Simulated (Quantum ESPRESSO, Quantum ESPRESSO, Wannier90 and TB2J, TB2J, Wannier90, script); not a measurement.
## FeNi: a test of exchange couplings that could not be completed

Aim: exchange couplings of FeNi from a Wannier model, and a test of them on the energies of other orders.

Program: Quantum ESPRESSO, Wannier90 and TB2J. Level of theory: PBE, plane waves, collinear spins. Results are calculated unless marked as measured.

## 1. The starting structure

The structure is trigonal, space group R-3m (No. 166). Conventional cell: a = 2.516 Å, b = 2.516 Å, c = 12.395 Å, α = 90.00°, β = 90.00°, γ = 120.00°. Nearest to Fe lie 6 Fe at 2.52 Å and 6 Ni at 2.53 Å. Nearest to Ni lie 6 Ni at 2.52 Å and 6 Fe at 2.53 Å. Farther neighbours are not listed.

The cell is taken from the Materials Project. The cell comes from a database of computed structures and need not be a phase that has been made.

## 2. Self-consistent run

Isotropic couplings come from the two spin channels of a collinear state, so this run has no spin–orbit coupling. It also sets the energy scale for the windows.

Starting order: parallel moments.

File scf.in:

```
&control
  calculation = 'scf', prefix = 'w', outdir = './tmp', pseudo_dir = './pseudo'
/
&system
  ibrav = 0, nat = 2, ntyp = 2
  ecutwfc = 83
  occupations = 'smearing', smearing = 'fd', degauss = 0.003675
  nbnd = 29
  nspin = 2
  starting_magnetization(1) = 0.262
  starting_magnetization(2) = 0.083
/
&electrons
  conv_thr = 1e-09, mixing_beta = 0.4, mixing_mode = 'plain', electron_maxstep = 100
/
CELL_PARAMETERS angstrom
 1.25793224 0.72626752 4.13164806
 -1.25793224 0.72626752 4.13164806
 0.00000000 -1.45253503 4.13164806
ATOMIC_SPECIES
 Fe 1.0 Fe.upf
 Ni 1.0 Ni.upf
ATOMIC_POSITIONS crystal
 Fe 0.00000000 0.00000000 0.00000000
 Ni 0.50000000 0.50000000 0.50000000
K_POINTS automatic
 10 10 10 0 0 0
```

Run with:

```sh
OMP_NUM_THREADS=1 mpirun -n 4 pw.x -nk 4 -in scf.in > scf.out
```

Numbers of over 12 decimals in the logs are rounded to 6 here.

Log:

```text
[excerpt: banner, timings and solver notes left out]
Program PWSCF v.7.5 starts
     bravais-lattice index     =            0
     lattice parameter (alat)  =       8.2761  a.u.
     unit-cell volume          =     152.8358 (a.u.)^3
     number of atoms/cell      =            2
     number of atomic types    =            2
     number of electrons       =        34.00
     number of Kohn-Sham states=           29
     kinetic-energy cutoff     =      83.0000  Ry
     charge density cutoff     =     332.0000  Ry
     scf convergence threshold =      1.0E-09
     mixing beta               =       0.4000
     number of iterations used =            8  plain     mixing
     Exchange-correlation= PBE
                           (   1   4   3   4   0   0   0)
     celldm(1)=   8.276132  celldm(2)=   0.000000  celldm(3)=   0.000000
     celldm(4)=   0.000000  celldm(5)=   0.000000  celldm(6)=   0.000000
     crystal axes: (cart. coord. in units of alat)
               a(1) = (   0.287229   0.165832   0.943398 )
               a(2) = (  -0.287229   0.165832   0.943398 )
               a(3) = (   0.000000  -0.331664   0.943398 )
     reciprocal axes: (cart. coord. in units 2 pi/alat)
               b(1) = (  1.740770  1.005034  0.353333 )
               b(2) = ( -1.740770  1.005034  0.353333 )
               b(3) = (  0.000000 -2.010068  0.353333 )
     PseudoPot. # 1 for Fe read from file:
     ./pseudo/Fe.upf
     Pseudo is Norm-conserving + core correction, Zval = 16.0
     Generated using ONCVPSP code by D. R. Hamann
     PseudoPot. # 2 for Ni read from file:
     ./pseudo/Ni.upf
     Pseudo is Norm-conserving + core correction, Zval = 18.0
     Generated using ONCVPSP code by D. R. Hamann
     atomic species   valence    mass     pseudopotential
     Fe               16.00     1.00000     Fe( 1.00)
     Ni               18.00     1.00000     Ni( 1.00)
     Starting magnetic structure
     atomic species   magnetization
     Fe              0.262
     Ni              0.083
     12 Sym. Ops., with inversion, found
   Cartesian axes
     site n.     atom                  positions (alat units)
         1        Fe     tau(   1) = (   0.0000000   0.0000000   0.0000000  )
         2        Ni     tau(   2) = (   0.0000000   0.0000000   1.4150965  )
     number of k points=   116  Fermi-Dirac smearing, width (Ry)=  0.0037
[... cut ...]
     total energy              =    -586.25763865 Ry
     estimated scf accuracy    <       0.00000063 Ry
     total magnetization       =     3.35 Bohr mag/cell
     absolute magnetization    =     3.62 Bohr mag/cell
     iteration # 10     ecut=    83.00 Ry     beta= 0.40
     total energy              =    -586.25763876 Ry
     estimated scf accuracy    <       0.00000005 Ry
     total magnetization       =     3.35 Bohr mag/cell
     absolute magnetization    =     3.62 Bohr mag/cell
     iteration # 11     ecut=    83.00 Ry     beta= 0.40
     total energy              =    -586.25763877 Ry
     estimated scf accuracy    <          4.9E-09 Ry
     total magnetization       =     3.35 Bohr mag/cell
     absolute magnetization    =     3.62 Bohr mag/cell
     iteration # 12     ecut=    83.00 Ry     beta= 0.40
     Magnetic moment per site  (integrated on atomic sphere of radius R)
     atom   1 (R=0.237)  charge= 14.4980  magn=  2.6904
     atom   2 (R=0.237)  charge= 16.7726  magn=  0.7506
     End of self-consistent calculation
     Number of k-points >= 100: set verbosity='high' to print the bands.
     the Fermi energy is    18.3618 ev
!    total energy              =    -586.25763877 Ry
     estimated scf accuracy    <          5.5E-10 Ry
     smearing contrib. (-TS)   =      -0.00111739 Ry
     internal energy E=F+TS    =    -586.25652138 Ry
     The total energy is F=E-TS. E is the sum of the following terms:
     one-electron contribution =    -271.12046251 Ry
     hartree contribution      =     157.21860873 Ry
     xc contribution           =     -78.44213550 Ry
     ewald contribution        =    -393.91253209 Ry
     total magnetization       =     3.35 Bohr mag/cell
     absolute magnetization    =     3.62 Bohr mag/cell
     convergence has been achieved in  12 iterations
     XML data file, charge density, pseudopotentials, collected wavefunctions
     Called by init_run:
     Called by electrons:
     Called by c_bands:
     Called by *egterg:
     Called by h_psi:
                                        0.00s GPU  (    2258 calls)
     General routines
     Parallel routines
=------------------------------------------------------------------------------=
   JOB DONE.
=------------------------------------------------------------------------------=
=------------------------------------------------------------------------------=
   JOB DONE.
=------------------------------------------------------------------------------=
```

Run time: 2.1 min. Hardware: 4 MPI ranks of Arm Neoverse V2, shared host; 8.5 min of CPU time.

This step gave:

```yaml
fermi_energy: 18.36 eV
magnetization: 3.35 μB
absolute_magnetization: 3.62 μB
```

Spin moment in the sphere by atom:

| atom | spin moment in the sphere (μB) |
| --- | --- |
| Fe1 | 2.69 |
| Ni2 | 0.75 |

The run ends ferromagnetic, in the typed pattern.

## 3. States on the Wannier mesh

This interface needs every point of a uniform mesh, without symmetry, and many empty states for the outer window.

File nscf.in:

```
&control
  calculation = 'nscf', prefix = 'w', outdir = './tmp', pseudo_dir = './pseudo', verbosity = 'low'
/
&system
  ibrav = 0, nat = 2, ntyp = 2
  ecutwfc = 83
  occupations = 'smearing', smearing = 'fd', degauss = 0.003675
  nbnd = 46
  nspin = 2
  starting_magnetization(1) = 0.262
  starting_magnetization(2) = 0.083
  nosym = .true., noinv = .true.
/
&electrons
  conv_thr = 1e-09, mixing_beta = 0.4, mixing_mode = 'plain', electron_maxstep = 100, diago_full_acc = .true.
/
CELL_PARAMETERS angstrom
 1.25793224 0.72626752 4.13164806
 -1.25793224 0.72626752 4.13164806
 0.00000000 -1.45253503 4.13164806
ATOMIC_SPECIES
 Fe 1.0 Fe.upf
 Ni 1.0 Ni.upf
ATOMIC_POSITIONS crystal
 Fe 0.00000000 0.00000000 0.00000000
 Ni 0.50000000 0.50000000 0.50000000
K_POINTS crystal
216
 0.0000000000 0.0000000000 0.0000000000 0.00462963
 0.0000000000 0.0000000000 0.1666666667 0.00462963
 0.0000000000 0.0000000000 0.3333333333 0.00462963
 ... (the rest of the uniform mesh)
```

Run with:

```sh
OMP_NUM_THREADS=1 mpirun -n 4 pw.x -nk 4 -in nscf.in > nscf.out
```

Log:

```text
[excerpt: banner, timings and solver notes left out]
[banner, memory and clock lines left out]
     bravais-lattice index     =            0
     lattice parameter (alat)  =       8.2761  a.u.
     unit-cell volume          =     152.8358 (a.u.)^3
     number of atoms/cell      =            2
     number of atomic types    =            2
     number of electrons       =        34.00
     number of Kohn-Sham states=           46
     kinetic-energy cutoff     =      83.0000  Ry
     charge density cutoff     =     332.0000  Ry
[...]
new r_m :   0.2370 (alat units)  1.9611 (a.u.) for type    2
     The potential is recalculated from file :
     ./tmp/w.save/charge-density
     Starting wfcs are   20 randomized atomic wfcs +   26 random wfcs
     Band Structure Calculation
     End of band structure calculation
     Number of k-points >= 100: set verbosity='high' to print the bands.
     the Fermi energy is    18.2932 ev
     (compare with:    18.3618 eV, computed in scf)
     XML data file, pseudopotentials, collected wavefunctions
                                        0.00s GPU  (    3546 calls)
                                        0.00s GPU  (    3546 calls)
```

Elapsed: 3.1 min, on 4 MPI ranks.

## 4. The interface to Wannier90, spin up

Overlaps and projections are written for Wannier90; the same call with spin_component = 'down' serves the other channel.

File pw2wan.in:

```
&inputpp
  outdir = './tmp', prefix = 'w', seedname = 'w_up'
  write_mmn = .true., write_amn = .true., spin_component = 'up'
/
```

Run with:

```sh
OMP_NUM_THREADS=1 mpirun -n 4 pw2wannier90.x -in pw2wan.in > pw2wannier90_up.out
```

Log:

```text
[excerpt: banner, timings and solver notes left out]
[banner, memory and clock lines left out]
     Reading nscf_save data
     ./tmp/w.save/
     IMPORTANT: XC functional enforced from input :
     Exchange-correlation= PBE
                           (   1   4   3   4   0   0   0)
     Any further DFT definition will be discarded
     Please, verify this is what you really want
     Reading collected, re-writing distributed wavefunctions
      Spin CASE ( up )
  Wannier mode is: standalone
  -----------------
  *** Reading nnkp
  -----------------
[...]
0.000000    0.000000    0.000000  1  2  1    1.000000
[... cut ...]
  Reading data about k-point neighbours
  All neighbours are found
  Opening pp-files
  *** Compute  A projections
  Number of local k points =      432
     431     432
  AMN calculated
  ---------------
  *** Compute  M
  ---------------
  Number of local k points =      432
     431     432
  MMN calculated
  *** Orbital terms are not computed
  *** SHC terms are not computed
  ----------------
  *** Write bands
  ----------------
  *** Plot info is not printed
  *** Parity info is not printed
  ------------
  *** Stop pp
  ------------
     Internal routines:
     Internal routines:
```

Elapsed: 29 s, on 4 MPI ranks; 2 min of CPU time.

## 5. Wannier90, spin up

The subspace is chosen for smoothness across the zone with the frozen states kept; with no localisation steps the functions are the projections of the trial orbitals on that subspace.

File w_up.win:

```
num_wann = 18
num_bands = 38
exclude_bands = 1-8
dis_win_max = 69.46
dis_froz_max = 21.36
dis_num_iter = 200
dis_conv_tol = 1e-7
dis_mix_ratio = 0.8
num_iter = 0
conv_tol = 1e-6
conv_window = 4
num_print_cycles = 50
guiding_centres = true
write_hr = true
write_xyz = true
begin projections
f=0.000000,0.000000,0.000000:s;p;d
f=0.500000,0.500000,0.500000:s;p;d
end projections
begin unit_cell_cart
ang
 1.25793224 0.72626752 4.13164806
 -1.25793224 0.72626752 4.13164806
 0.00000000 -1.45253503 4.13164806
end unit_cell_cart
begin atoms_frac
Fe 0.00000000 0.00000000 0.00000000
Ni 0.50000000 0.50000000 0.50000000
end atoms_frac
mp_grid = 6 6 6
begin kpoints
 0.0000000000 0.0000000000 0.0000000000
 0.0000000000 0.0000000000 0.1666666667
 0.0000000000 0.0000000000 0.3333333333
 ... (the rest of the uniform mesh)
end kpoints
```

Run with:

```sh
OMP_NUM_THREADS=1 mpirun -n 4 wannier90.x w_up > wannier90_up.out
```

Log:

```text
[excerpt: banners, tables of k-points and intermediate centres left out]
                                    SYSTEM
                                    ------
                              Lattice Vectors (Ang)
                    a_1     1.257932   0.726268   4.131648
                    a_2    -1.257932   0.726268   4.131648
                    a_3     0.000000  -1.452535   4.131648
                   Unit Cell Volume:      22.64793  (Ang^3)
                        Reciprocal-Space Vectors (Ang^-1)
                    b_1     2.497426   1.441890   0.506915
[...]
 All done: wannier90 exiting
```

This step gave:

| Property | Result |
| --- | --- |
| gauge-invariant spread | 9.421 Å² |
| diagonal spread | 0 Å² |
| off-diagonal spread | 8.074 Å² |
| total spread | 17.50 Å² |

Interpolated by postw90 (geninterp) along a path through the zone, the model misses the run's bands near the Fermi energy by 19 meV r.m.s. (107 meV at most).

## 6. Wannier90, spin down

w_dn.win is the same file as w_up.win; the overlaps are those of the other spin channel.

Run with:

```sh
OMP_NUM_THREADS=1 mpirun -n 4 wannier90.x w_dn > wannier90_dn.out
```

Log:

```text
[excerpt: banners, tables of k-points and intermediate centres left out]
                                    SYSTEM
                                    ------
                              Lattice Vectors (Ang)
                    a_1     1.257932   0.726268   4.131648
                    a_2    -1.257932   0.726268   4.131648
                    a_3     0.000000  -1.452535   4.131648
                   Unit Cell Volume:      22.64793  (Ang^3)
                        Reciprocal-Space Vectors (Ang^-1)
                    b_1     2.497426   1.441890   0.506915
[...]
 All done: wannier90 exiting
```

This step gave:

| Quantity | Value |
| --- | --- |
| gauge-invariant spread | 9.670 Å² |
| diagonal spread | 0 Å² |
| off-diagonal spread | 8.307 Å² |
| total spread | 17.98 Å² |

Interpolated by postw90 (geninterp) along a path through the zone, the model misses the run's bands near the Fermi energy by 3.3 meV r.m.s. (17 meV at most).

## 7. Couplings by TB2J

Run with:

```sh
OMP_NUM_THREADS=1 wann2J.py --posfile POSCAR --efermi 18.3618 --kmesh 11 11 11 --elements Fe Ni --prefix_up w_up --prefix_down w_dn --emin -10.1 --nz 60 --rcut 8 --np 1 --output_path TB2J_results > tb2j.out
```

Log:

```text
TB2J version 0.9.22
Copyright (C) 2018-2026  TB2J group.
This software is distributed with the 2-Clause BSD License, without any warranty. For more details, see the LICENSE file delivered with this software.
Reading atomic structure from file ./POSCAR.
Reading Wannier90 hamiltonian: spin up.
Reading Wannier90 hamiltonian: spin down.
Starting to calculate exchange.
Using CPU for calculation.
starting to prepare eigenvalues and eigenvectors for 1331 k-points...
Finished preparing eigenvalues and eigenvectors.
starting to prepare eigenvalues and eigenvectors for 1331 k-points...
Finished preparing eigenvalues and eigenvectors.
A gap is found at -9.503645, set emin to it.
Green's function Calculation started.
All calculation finished. The results are in TB2J_results directory.
```

The first shells as TB2J gives them (meV; mean, least and largest), not tested:

| pair | distance (Å) | pairs | mean | least | largest |
| --- | --- | --- | --- | --- | --- |
| Fe-Fe | 2.516 | 6 | 11.3 | 11.3 | 11.3 |
| Ni-Ni | 2.516 | 6 | 1.90 | 1.89 | 1.90 |
| Fe-Ni | 2.525 | 12 | 5.96 | 5.95 | 5.96 |
| Fe-Ni | 3.565 | 12 | 1.15 | 1.14 | 1.15 |
| Fe-Fe | 4.358 | 6 | -4.75 | -4.76 | -4.73 |

(Continued in part 2 of 2.)

[Logs and program files are shortened in this print: banners, set-up blocks, solver, clock and traceback lines can be left out without a mark of their own.]

[Logs are printed without paths, hosts, clocks, repeated set-up lines and the standing remarks that a program may print on its own settings, such as how far it seeks lower states.]

[Hosts, paths, dates, database ids (printed as entryN), source tags and the programs' standing remarks are cut or masked in the printed files.]

[Where a cell is said to come from a database of computed structures, the database is the Materials Project.]

[Lattice constants of own cells that a recipe calls measured were typed without a cited source.]
